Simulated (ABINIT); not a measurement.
# Beyond one shot: Mg2Si (Fm-3m), part 2 of 3

Aim: iterate the self-energy on Mg2Si (Fm-3m) and follow the gap from cycle to cycle.

ABINIT 10.8.3; PBE and many-body steps on it, plane waves. Known limits of the many-body steps: not at the basis limit; mesh may overstate the screening; coarse k mesh.

So far. Step 5 (evGW0, cycle 1): Against G0W0 in ABINIT (4×4×4 mesh, 246 bands, screening to 195.9 eV, Godby-Needs plasmon pole), the gap moves by +0.153 eV. This first cycle still uses the starting levels; it takes the full correction, at all points of the mesh, and its linearised value is 0.651 eV. Step 6 (evGW0, cycle 2): Against the cycle before, the gap moves by −0.101 eV.

## 7. evGW0, cycle 3

Level of this step: evGW0 on PBE, plane waves, norm-conserving pseudopotentials (ABINIT).

The input, run.abi:

```
acell 3*1.0 Angstrom
rprim 
  -0.000000000000 3.175000000000 3.175000000000
  3.175000000000 -0.000000000000 3.175000000000
  3.175000000000 3.175000000000 -0.000000000000
ntypat 2
znucl 12 14
natom 3
typat 1 1 2
xred 
  0.250000000000 0.250000000000 0.250000000000
  0.750000000000 0.750000000000 0.750000000000
  0.000000000000 0.000000000000 0.000000000000
pp_dirpath "pseudos"
pseudos "Mg.upf, Si.upf"
ecut 38
ngkpt 4 4 4
nshiftk 1
shiftk 0 0 0
kptopt 1
chksymbreak 0
istwfk *1
occopt 1
irdwfk 1
optdriver 4
nband 246
gwcalctyp 10
ecutsigx 38
symsigma 1
nkptgw 8
kptgw 
  0.0000000000 0.0000000000 0.0000000000
  0.2500000000 0.0000000000 0.0000000000
  0.5000000000 0.0000000000 0.0000000000
  0.2500000000 0.2500000000 0.0000000000
  0.5000000000 0.2500000000 0.0000000000
  -0.2500000000 0.2500000000 0.0000000000
  0.5000000000 0.5000000000 0.0000000000
  -0.2500000000 0.5000000000 0.2500000000
bdgw 
  9 16
  9 16
  9 16
  9 16
  9 16
  9 16
  9 16
  9 16
ecuteps 7.2
irdscr 1
ppmodel 1
irdqps 1
indata_prefix "in"
outdata_prefix "out"
tmpdata_prefix "tmp"
```

Started as:

```sh
> OMP_NUM_THREADS=1 mpirun -n 4 abinit run.abi > log
```

The program printed:

```text
.Version 10.8.3 of ABINIT. v10.8.2 released Aug 2026.

 Symmetries : space group Fm -3 m (#225); Bravais cF (face-center cubic)
[... echo of the input left out ...]
== DATASET  1 ==================================================================
-   mpi_nproc: 4, omp_nthreads: 1 (-1 if OMP is not activated)

--- !DatasetInfo
iteration_state: {dtset: 1, }
dimensions: {natom: 3, nkpt: 8, mband: 246, nsppol: 1, nspinor: 1, nspden: 1, mpw: 4909, }
cutoff_energies: {ecut:  38.0, pawecutdg:  -1.0, }
[...]
.  kptgw no:  3; Maximum DeltaE = (   0.072   0.017) for band index:  1
[...]
.  kptgw no:  7; Maximum DeltaE = (   0.049   0.004) for band index:  1
.  kptgw no:  8; Maximum DeltaE = (   0.037   0.008) for band index:  1

== END DATASET(S) ==============================================================
================================================================================

 -outvars: echo values of variables after computation  --------
           etotal      0.0000000000E+00
            nband         246
             nkpt           8
          spgroup         225
 [... the other variables as echoed above ...]

 Calculation completed.
```

Elapsed: 10 min, on 4 MPI ranks of Arm Neoverse V1, shared host; peak memory 2.5 GiB; 42 min of CPU time.

Numbers from this step:

- quasiparticle gap on the mesh: 0.722 eV
- gap of the density functional on the mesh: 0.2028 eV
- k of the valence top: 0, 0, 0
- k of the conduction bottom: 0.5, 0.5, 0
- least direct quasiparticle gap on the computed points: 2.425 eV

Against the cycle before, the gap moves by +0.019 eV.

## 8. evGW0, cycle 4

run.abi is that of step 7.

The program printed:

```text
.Version 10.8.3 of ABINIT. v10.8.2 released Aug 2026.

 Symmetries : space group Fm -3 m (#225); Bravais cF (face-center cubic)
[... echo of the input left out ...]
== DATASET  1 ==================================================================
-   mpi_nproc: 4, omp_nthreads: 1 (-1 if OMP is not activated)

--- !DatasetInfo
iteration_state: {dtset: 1, }
dimensions: {natom: 3, nkpt: 8, mband: 246, nsppol: 1, nspinor: 1, nspden: 1, mpw: 4909, }
cutoff_energies: {ecut:  38.0, pawecutdg:  -1.0, }
[...]
.  kptgw no:  3; Maximum DeltaE = (  -0.044  -0.003) for band index:  1
[...]
.  kptgw no:  7; Maximum DeltaE = (  -0.020   0.007) for band index:  1
.  kptgw no:  8; Maximum DeltaE = (  -0.015   0.012) for band index:  1

== END DATASET(S) ==============================================================
================================================================================

 -outvars: echo values of variables after computation  --------
           etotal      0.0000000000E+00
            nband         246
             nkpt           8
          spgroup         225
 [... the other variables as echoed above ...]

 Calculation completed.
```

It took 10 min on 4 MPI ranks; peak memory 2.5 GiB.

Numbers from this step:

* quasiparticle gap on the mesh: 0.7170 eV
* gap of the density functional on the mesh: 0.2028 eV
* k of the valence top: 0, 0, 0
* k of the conduction bottom: 0.5, 0.5, 0
* least direct quasiparticle gap on the computed points: 2.422 eV

Against the cycle before, the gap moves by −0.005 eV.

## 9. Screening, 4×4×4 mesh, 246 bands, screening to 195.9 eV

This step: RPA screening on PBE, plane waves, norm-conserving pseudopotentials.

The input, run.abi:

```
acell 3*1.0 Angstrom
rprim 
  -0.000000000000 3.175000000000 3.175000000000
  3.175000000000 -0.000000000000 3.175000000000
  3.175000000000 3.175000000000 -0.000000000000
ntypat 2
znucl 12 14
natom 3
typat 1 1 2
xred 
  0.250000000000 0.250000000000 0.250000000000
  0.750000000000 0.750000000000 0.750000000000
  0.000000000000 0.000000000000 0.000000000000
pp_dirpath "pseudos"
pseudos "Mg.upf, Si.upf"
ecut 38
ngkpt 4 4 4
nshiftk 1
shiftk 0 0 0
kptopt 1
chksymbreak 0
istwfk *1
occopt 1
irdwfk 1
optdriver 3
nband 246
ecuteps 7.2
inclvkb 2
awtr 1
symchi 1
gwcalctyp 10
mbpt_sciss 0.594 eV
nqptdm 1
qptdm 
  0 0 0
indata_prefix "in"
outdata_prefix "out"
tmpdata_prefix "tmp"
```

The program printed:

```text
.Version 10.8.3 of ABINIT. v10.8.2 released Aug 2026.

 Symmetries : space group Fm -3 m (#225); Bravais cF (face-center cubic)
[... echo of the input left out ...]
== DATASET  1 ==================================================================
-   mpi_nproc: 4, omp_nthreads: 1 (-1 if OMP is not activated)

--- !DatasetInfo
iteration_state: {dtset: 1, }
dimensions: {natom: 3, nkpt: 8, mband: 246, nsppol: 1, nspinor: 1, nspden: 1, mpw: 4909, }
cutoff_energies: {ecut:  38.0, pawecutdg:  -1.0, }
electrons: {nelect:   2.40000000E+01, charge:   0.00000000E+00, occopt:   1.00000000E+00, tsmear:   1.00000000E-02, }

 SCREENING: Calculation of the susceptibility and dielectric matrices

 Based on a program developped by R.W. Godby, V. Olevano, G. Onida, and L. Reining.
 Incorporated in ABINIT by V. Olevano, G.-M. Rignanese, and M. Torrent.
.Using double precision arithmetic ; gwpc =  8

[... cell and pseudopotentials left out ...]
--------------------------------------------------------------------------------

 ==== K-mesh for the wavefunctions ====
 Number of points in the irreducible wedge :     8
[... list of points left out ...]
 Together with 48 symmetry operations and time-reversal symmetry
 yields    64 points in the full Brillouin Zone.

 ==== Q-mesh for the screening function ====
 Number of points in the irreducible wedge :     8
[... list of points left out ...]
 Together with 48 symmetry operations and time-reversal symmetry
 yields    64 points in the full Brillouin Zone.

 setmesh: FFT mesh size selected  =    36x   36x   36
          total number of points  =        46656

 vcoul_init : cutoff-mode = AUXILIARY_FUNCTION
 q-points for optical limit:   1
     1)      0.000010    0.000020    0.000030

 Dielectric matrix will be calculated only for some
 selected q points provided by the user through the input variables
 nqptdm and qptdm

- screening: taking advantage of time-reversal symmetry
- Maximum band index for partially occupied states nbvw = 12
- Remaining bands to be divided among processors   nbcw = 234
- Number of bands treated by each node ~58

 rdqps: reading QP wavefunctions of the previous step
        looking for file in_QPS
 file not found, 1st iteration initialized with KS eigenelements

 screening : performing a first self-consistency
 update of the energies in W by a scissor operator
 applying a scissor operator of [eV] :   0.594

 Number of electrons calculated from density =   24.0000; Expected =   24.0000
 average of density, n =  0.055559
 r_s =    1.6257
 omega_plasma =   22.7370 [eV]

 calculating chi0 at frequencies [eV] :
  1    0.000000E+00    0.000000E+00
  2    0.000000E+00    2.273696E+01

--------------------------------------------------------------------------------
  q-point number  1        q = ( 0.000000, 0.000000, 0.000000) [r.l.u.]
--------------------------------------------------------------------------------
[... chi0 elements left out ...]
 For q-point:  0.000010 0.000020 0.000030
  dielectric constant =  22.7456
  dielectric constant without local fields =  25.5333

  Average fulfillment of the sum rule on Im[epsilon] for q-point    1 :     74.82  [%]
[... wings left out ...]
== END DATASET(S) ==============================================================
================================================================================

 -outvars: echo values of variables after computation  --------
           etotal      0.0000000000E+00
            nband         246
             nkpt           8
          spgroup         225
 [... the other variables as echoed above ...]

 Calculation completed.
```

Wall time 19 s (4 MPI ranks); peak memory 2.2 GiB; 76 s of CPU time.

This step gave:

| Quantity | Value |
| --- | --- |
| ε∞ with local fields, on this mesh, along the program's q direction | 22.75 |
| the same without local fields | 25.53 |
| plasma frequency | 22.74 eV |
| plane waves in the screening matrix | 411 |

This screening uses the functional's bands under a rigid shift, the mean opening of the cycle before.

## 10. Screening, 4×4×4 mesh, 246 bands, screening to 195.9 eV

This step: RPA screening on PBE from quasiparticle energies, plane waves, norm-conserving pseudopotentials.

Edit run.abi of step 9 so:

```diff
@@ -30,7 +30,13 @@
 symchi 1
+irdqps 1
 gwcalctyp 10
-mbpt_sciss 0.594 eV
-nqptdm 1
+nqptdm 7
 qptdm 
-  0 0 0
+  0.2500000000 0.0000000000 0.0000000000
+  0.5000000000 0.0000000000 0.0000000000
+  0.2500000000 0.2500000000 0.0000000000
+  0.5000000000 0.2500000000 0.0000000000
+  -0.2500000000 0.2500000000 0.0000000000
+  0.5000000000 0.5000000000 0.0000000000
+  -0.2500000000 0.5000000000 0.2500000000
 indata_prefix "in"
```

The input, mrgscr.stdin:

```
2
merged
q0_SCR
out_SCR
1
```

Started as:

```sh
> OMP_NUM_THREADS=1 mpirun -n 4 abinit run.abi > log; mrgscr < mrgscr.stdin
```

The program printed:

```text
.Version 10.8.3 of ABINIT. v10.8.2 released Aug 2026.

 Symmetries : space group Fm -3 m (#225); Bravais cF (face-center cubic)
[... echo of the input left out ...]
== DATASET  1 ==================================================================
-   mpi_nproc: 4, omp_nthreads: 1 (-1 if OMP is not activated)

--- !DatasetInfo
iteration_state: {dtset: 1, }
dimensions: {natom: 3, nkpt: 8, mband: 246, nsppol: 1, nspinor: 1, nspden: 1, mpw: 4909, }
cutoff_energies: {ecut:  38.0, pawecutdg:  -1.0, }
[...]
q-point number  1        q = ( 0.250000, 0.000000, 0.000000) [r.l.u.]
--------------------------------------------------------------------------------
[... chi0 elements left out ...]
  Average fulfillment of the sum rule on Im[epsilon] for q-point    2 :     81.96  [%]

--------------------------------------------------------------------------------
  q-point number  2        q = ( 0.500000, 0.000000, 0.000000) [r.l.u.]
--------------------------------------------------------------------------------
[... chi0 elements left out ...]
  Average fulfillment of the sum rule on Im[epsilon] for q-point    3 :     78.47  [%]

 [... 5 further q-points ...]
```

It took 2.3 min on 4 MPI ranks; peak memory 2.2 GiB; 9.3 min of CPU time.

Numbers from this step:

```
plasma frequency                    : 22.74 eV
plane waves in the screening matrix : 411
```

This screening reads the quasiparticle levels of the cycle before.

## 11. evGW, cycle 1

This step: evGW on PBE, plane waves, norm-conserving pseudopotentials.

Edit run.abi of step 10 so:

```diff
@@ -24,12 +24,10 @@
 irdwfk 1
-optdriver 3
+optdriver 4
 nband 246
-ecuteps 7.2
-inclvkb 2
-awtr 1
-symchi 1
-irdqps 1
 gwcalctyp 10
-nqptdm 7
-qptdm 
+ecutsigx 38
+symsigma 1
+nkptgw 8
+kptgw 
+  0.0000000000 0.0000000000 0.0000000000
   0.2500000000 0.0000000000 0.0000000000
@@ -41,2 +39,15 @@
   -0.2500000000 0.5000000000 0.2500000000
+bdgw 
+  9 16
+  9 16
+  9 16
+  9 16
+  9 16
+  9 16
+  9 16
+  9 16
+ecuteps 7.2
+irdscr 1
+ppmodel 1
+irdqps 1
 indata_prefix "in"
```

Started as:

```sh
> OMP_NUM_THREADS=1 mpirun -n 4 abinit run.abi > log
```

The program printed:

```text
.Version 10.8.3 of ABINIT. v10.8.2 released Aug 2026.

 Symmetries : space group Fm -3 m (#225); Bravais cF (face-center cubic)
[... echo of the input left out ...]
== DATASET  1 ==================================================================
-   mpi_nproc: 4, omp_nthreads: 1 (-1 if OMP is not activated)

--- !DatasetInfo
iteration_state: {dtset: 1, }
dimensions: {natom: 3, nkpt: 8, mband: 246, nsppol: 1, nspinor: 1, nspden: 1, mpw: 4909, }
cutoff_energies: {ecut:  38.0, pawecutdg:  -1.0, }
[...]
.  kptgw no:  3; Maximum DeltaE = (  -0.145  -0.000) for band index:  1
[...]
.  kptgw no:  7; Maximum DeltaE = (  -0.161   0.002) for band index:  1
.  kptgw no:  8; Maximum DeltaE = (  -0.123   0.032) for band index:  1

== END DATASET(S) ==============================================================
================================================================================

 -outvars: echo values of variables after computation  --------
           etotal      0.0000000000E+00
            nband         246
             nkpt           8
          spgroup         225
 [... the other variables as echoed above ...]

 Calculation completed.
```

Elapsed: 10 min, on 4 MPI ranks; peak memory 2.5 GiB.

Numbers from this step:

```yaml
quasiparticle_gap_on_the_mesh: 0.7820 eV
gap_of_the_density_functional_on_the_mesh: 0.2028 eV
k_of_the_valence_top: 0, 0, 0
k_of_the_conduction_bottom: 0.5, 0.5, 0
least_direct_quasiparticle_gap_on_the_computed_points: 2.503 eV
```

Against G0W0 in ABINIT (4×4×4 mesh, 246 bands, screening to 195.9 eV, Godby-Needs plasmon pole), the gap moves by +0.131 eV.

## 12. Screening, 4×4×4 mesh, 246 bands, screening to 195.9 eV

This step: RPA screening on PBE, plane waves, norm-conserving pseudopotentials.

The input, run.abi:

```
acell 3*1.0 Angstrom
rprim 
  -0.000000000000 3.175000000000 3.175000000000
  3.175000000000 -0.000000000000 3.175000000000
  3.175000000000 3.175000000000 -0.000000000000
ntypat 2
znucl 12 14
natom 3
typat 1 1 2
xred 
  0.250000000000 0.250000000000 0.250000000000
  0.750000000000 0.750000000000 0.750000000000
  0.000000000000 0.000000000000 0.000000000000
pp_dirpath "pseudos"
pseudos "Mg.upf, Si.upf"
ecut 38
ngkpt 4 4 4
nshiftk 1
shiftk 0 0 0
kptopt 1
chksymbreak 0
istwfk *1
occopt 1
irdwfk 1
optdriver 3
nband 246
ecuteps 7.2
inclvkb 2
awtr 1
symchi 1
gwcalctyp 10
mbpt_sciss 0.679 eV
nqptdm 1
qptdm 
  0 0 0
indata_prefix "in"
outdata_prefix "out"
tmpdata_prefix "tmp"
```

The program printed:

```text
.Version 10.8.3 of ABINIT. v10.8.2 released Aug 2026.

 Symmetries : space group Fm -3 m (#225); Bravais cF (face-center cubic)
[... echo of the input left out ...]
== DATASET  1 ==================================================================
-   mpi_nproc: 4, omp_nthreads: 1 (-1 if OMP is not activated)

--- !DatasetInfo
iteration_state: {dtset: 1, }
dimensions: {natom: 3, nkpt: 8, mband: 246, nsppol: 1, nspinor: 1, nspden: 1, mpw: 4909, }
cutoff_energies: {ecut:  38.0, pawecutdg:  -1.0, }
[...]
[... chi0 elements left out ...]
 For q-point:  0.000010 0.000020 0.000030
  dielectric constant =  22.1867
  dielectric constant without local fields =  24.8608

  Average fulfillment of the sum rule on Im[epsilon] for q-point    1 :     74.98  [%]
[... wings left out ...]
== END DATASET(S) ==============================================================
================================================================================

 -outvars: echo values of variables after computation  --------
           etotal      0.0000000000E+00
            nband         246
             nkpt           8
          spgroup         225
 [... the other variables as echoed above ...]

 Calculation completed.
```

Wall time 19 s (4 MPI ranks); peak memory 2.2 GiB; 76 s of CPU time.

Numbers from this step:

- ε∞ with local fields, on this mesh, along the program's q direction: 22.19
- the same without local fields: 24.86
- plasma frequency: 22.74 eV
- plane waves in the screening matrix: 411

This screening uses the functional's bands under a rigid shift, the mean opening of the cycle before.

[end of part 2 of 3]

[Paths, hosts, dates, memory and timing lines, banners, echoed tables and standing remarks are left out of the program output.]

[Logs are printed without paths, hosts, clocks, repeated set-up lines and the standing remarks that a program may print on its own settings, such as how far it seeks lower states.]

[Runs of the session that timed out or met a known fault of the program may be left out.]

[Hosts, paths, dates, database ids (printed as entryN), source tags and the programs' standing remarks are cut or masked in the printed files.]

[G0W0 gaps are taken among the corrected bands and points alone; a level outside them can change the order at an edge.]

[Where the unnamed code stands beside ABINIT at settings called matched, ABINIT's density can come from a denser mesh and the files from another edition; pairs whose starting gaps differed by over 0.03 eV were left out, so agreement reads better than it is.]
